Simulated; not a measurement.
# Calculated records

### Li (Im-3m): converging λ and the resistivity

It takes space group Im-3m (No. 229, cubic). The conventional cell has a = 3.434 Å, b = 3.434 Å, c = 3.434 Å, α = 90.00°, β = 90.00°, γ = 90.00°. Nearest to Li lie 8 Li at 2.97 Å.

```
method                                          : DFT PBE, scalar-relativistic, plane waves, PAW
program                                         : unnamed code
settings of one run                             : cutoff 420 eV, 15×15×15 k-mesh, Methfessel-Paxton occupations, smearing width 0.2 eV, 16×16×16 scattering mesh, 3×3×3 q-mesh
cost                                            : 16 runs, 2.6 min in all on 4 threads of Intel Xeon Platinum 8375C at 2.90GHz (Ice Lake), shared host (the runs of this entry)
notes                                           : In doubt: the program doubts the meshes or the phonons of the coupling sums (in some of the runs), which bears on λ, Tc and transport values. The program’s warnings: vibrations at or below zero. The resistivity is not converged: the component that moves most changes by 13 % between the two finest meshes at 300 K. Rows over the melting point describe no crystal. In the run quoted no mode is imaginary at the wavevectors of the 3×3×3 mesh; another run of the session found or stopped at an imaginary mode. In the plain interpolation 1.4 % of the modes are imaginary. [rest of the remark cut]
run                                             : PBE, q 3×3×3, k 15×15×15, scattering 16×16×16 (k mesh 15×15×15)
coupling constant λ                             : 0.466
log mean phonon energy ħω_log                   : 14.5 meV
states at the Fermi level                       : 0.238 states/eV/spin/cell
Drude plasma energy                             : 6.66 eV
Hall coefficient at 300 K                       : -14 × 10⁻¹¹ m³/C
change between its two finest scattering meshes : λ 17 %, resistivity at 300 K 13 %
time of that run                                : 27 s
```

Over the 6 runs that ended, ρ(300 K) of Li (Im-3m) spans 10.4 to 11.4 μΩ cm and λ 0.428 to 0.483; the run with Gaussian smearing of 0.4 eV lies farthest from the median resistivity of 11.1 (-6 %). The coupling is moderate (λ = 0.47 in the run with k mesh 15×15×15), so phonons raise the electrons' mass at the Fermi surface by about 47 %, if this value holds on finer meshes.

[Logs are printed without paths, hosts, clocks, repeated set-up lines and the standing remarks that a program may print on its own settings, such as how far it seeks lower states.]

[Hosts, paths, dates, database ids (printed as entryN), source tags and the programs' standing remarks are cut or masked in the printed files.]
